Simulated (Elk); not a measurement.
## EuCuAs: parallel, opposed and spinless runs

A self-consistent run ends on one state, which hangs on the start. Several orders of EuCuAs are started in Elk and their energies compared.

Program: Elk 11.2.3 (patched build). Level of theory: PBE with U = 6.00 eV on Eu f; all-electron APW+lo, Dirac cores, scalar-relativistic bands. Results are calculated unless marked as measured.

The experiments to compare with:

“Interplay between Magnetism and Topology: Large Topological Hall Effect in an Antiferromagnetic Topological Insulator, EuCuAs” (2023, pmc:10273232) reports for EuCuAs, hexagonal BeZrSi-type, by powder neutron diffraction (powder, zero field, 1.5 K): moment (ordered moment per Eu2+ in the helical phase) 6.95 ± 0.02 μB [refined ordered moment in an incommensurate helical structure, not a collinear state].

This is a report of a sequence of runs, with most program output left out.

## Step 1: Set-up

The structure is hexagonal, space group P6_3/mmc (No. 194). The conventional cell has a = 4.199 Å, b = 4.199 Å, c = 8.334 Å, α = 90.00°, β = 90.00°, γ = 120.00°. Nearest to Eu lie 6 As at 3.20 Å and 6 Cu at 3.20 Å. Nearest to Cu lie 3 As at 2.42 Å and 6 Eu at 3.20 Å. Nearest to As lie 3 Cu at 2.42 Å and 6 Eu at 3.20 Å. Farther neighbours are not listed.

The cell comes from a database of computed structures and need not be the stable phase.

## Step 2: Order 1, typed as ferro ++

Parallel moments need no larger cell; this start tests for a ferromagnetic state only. A Hubbard term is added for the open shell, at a value in common use.

The last three numbers of an atom's line are a seed field in its sphere. It points against the wanted moment and shrinks by the factor reducebf each loop.

File elk.in:

```
tasks
  0

xctype
  20

rgkmax
  7.0

nempty
  8

swidth
  0.001837

reducebf
  0.6

epsengy
  1e-05

maxscl
  100

lmaxi
  3

lmaxo
  10

lmaxapw
  10

spinpol
  .true.

sppath
  './'

avec
  7.93456808473 0.00000000000 0.00000000000
  -3.96728404237 6.87153752936 0.00000000000
  0.00000000000 0.00000000000 15.74897062513

atoms
  3
  'Eu.in'
  2
  0.0000000000 0.0000000000 0.5000000000   0.000000 0.000000 -0.500000
  0.0000000000 0.0000000000 0.0000000000   0.000000 0.000000 -0.500000
  'Cu.in'
  2
  0.6666666700 0.3333333300 0.2500000000   0.000000 0.000000 0.000000
  0.3333333300 0.6666666700 0.7500000000   0.000000 0.000000 0.000000
  'As.in'
  2
  0.3333333300 0.6666666700 0.2500000000   0.000000 0.000000 0.000000
  0.6666666700 0.3333333300 0.7500000000   0.000000 0.000000 0.000000

ngridk
  8 8 4

dft+u
  1 1
  1 3 0.220496 0.000000
```

The run is started by

```console
$ OMP_NUM_THREADS=4 elk
```

The job ended after 33 min (4 threads of Arm Neoverse V1, shared host; peak memory 1.2 GiB).

Spin moment in the muffin-tin sphere by atom:

| atom | spin moment in the muffin-tin sphere (μB) |
| --- | --- |
| Eu1 | 6.95 |
| Eu2 | 6.95 |
| Cu3 | -0.03 |
| Cu4 | -0.03 |
| As5 | -0.06 |
| As6 | -0.06 |

Numbers from this step:

- density of states at the Fermi level: 0.3842 states/eV/cell
- moment between the spheres: 0.3217 μB
- magnetization: 14.05 μB
- final state: ferromagnetic

After 29 cycles the largest moment stands at 6.95 μB.

## Step 3: Order 2, typed as antiferro +-

Another pattern of signs weighs the neighbour shells otherwise.

elk.in: that of step 2 with these lines changed.

```diff
@@ -49,3 +49,3 @@
   0.0000000000 0.0000000000 0.5000000000   0.000000 0.000000 -0.500000
-  0.0000000000 0.0000000000 0.0000000000   0.000000 0.000000 -0.500000
+  0.0000000000 0.0000000000 0.0000000000   0.000000 0.000000 0.500000
   'Cu.in'
```

The run is started by

```console
$ OMP_NUM_THREADS=4 elk
```

Wall time 37 min (4 threads); peak memory 1.2 GiB; 2.3 h of CPU time.

Spin moment in the muffin-tin sphere by atom:

| atom | spin moment in the muffin-tin sphere (μB) |
| --- | --- |
| Eu1 | 6.96 |
| Eu2 | -6.96 |
| Cu3 | 0.00 |
| Cu4 | 0.00 |
| As5 | 0.00 |
| As6 | 0.00 |

This step gave:

```
density of states at the Fermi level : 0.4368 states/eV/cell
moment between the spheres           : 0 μB
magnetization                        : 0 μB
final state                          : antiferromagnetic
```

It lies 1.57 meV a seeded atom over the first start, and its largest moment is 6.96 μB against 6.95 μB.

## Step 4: Order 3, typed as no spin polarisation

This run holds no moments, which gives a state to set the others against.

elk.in: that of step 3 with these lines changed.

```diff
@@ -14,5 +14,2 @@
   0.001837
-
-reducebf
-  0.6
 
@@ -33,5 +30,2 @@
 
-spinpol
-  .true.
-
 sppath
@@ -48,4 +42,4 @@
   2
-  0.0000000000 0.0000000000 0.5000000000   0.000000 0.000000 -0.500000
-  0.0000000000 0.0000000000 0.0000000000   0.000000 0.000000 0.500000
+  0.0000000000 0.0000000000 0.5000000000   0.000000 0.000000 0.000000
+  0.0000000000 0.0000000000 0.0000000000   0.000000 0.000000 0.000000
   'Cu.in'
```

The run is started by

```console
$ OMP_NUM_THREADS=4 elk
```

Wall time 30 min (4 threads); peak memory 0.83 GiB.

A smaller mixing step or another start is the usual next try.

After 100 loops the RMS change of the potential stands at 3e-04 Ha, and it does not fall steadily.

## Step 5: The states side by side

These are free energies at a smearing of 0.05 eV, so its entropy term is in the differences. They are divided by the number of seeded atoms, so that cells of unlike size compare.

Orders:

```csv
start,final state,typed order kept,energy over the lowest (meV a seeded atom),largest sphere moment (μB),net moment (μB a primitive cell),DOS at the Fermi level (states/eV a primitive cell),mesh matched,CPU time (s)
ferro ++,ferromagnetic,yes,0,6.948,14.05,0.3842,yes,7203
antiferro +-,antiferromagnetic,yes,1.574,6.96,0,0.4368,yes,8119
```

## Step 6: Results

```json
{
 "lowest state found": "ferromagnetic (typed ferro ++)",
 "largest site moment": "6.95 μB",
 "next state": "antiferromagnetic, 1.57 meV a seeded atom higher"
}
```

The lowest state found is ferromagnetic, reached from the start ferro ++, with moments up to 6.95 μB. The two lowest states lie so close that the mesh, the functional or spin–orbit coupling could swap them. 1 start gave no converged result and is missing from the ranking; the run without spin is the one. Only 3 starts are shown; other collinear patterns, canted and longer-period orders are not. Computed site moments are spin alone, inside the muffin-tin sphere; measured ones also hold the orbital part and what lies outside the sphere, and fluctuations can lower them. The f shell is half filled, so the spin-only picture is fair.

Calculation against experiment:

```
        quantity  measured  PBE with U = 6.00 eV on Eu f
moment (Eu) (μB)      6.95                 6.95 (-0.0 %)
```

Measured values from pmc:10273232 (2023).

How well it matches: The moment matches within 0.05 %. No cell relaxation is part of this session.

[Logs and program files are shortened in this print: banners, set-up blocks, solver, clock and traceback lines can be left out without a mark of their own.]

[Logs are printed without paths, hosts, clocks, repeated set-up lines and the standing remarks that a program may print on its own settings, such as how far it seeks lower states.]

[Hosts, paths, dates, database ids (printed as entryN), source tags and the programs' standing remarks are cut or masked in the printed files.]

[Where a cell is said to come from a database of computed structures, the database is the Materials Project.]
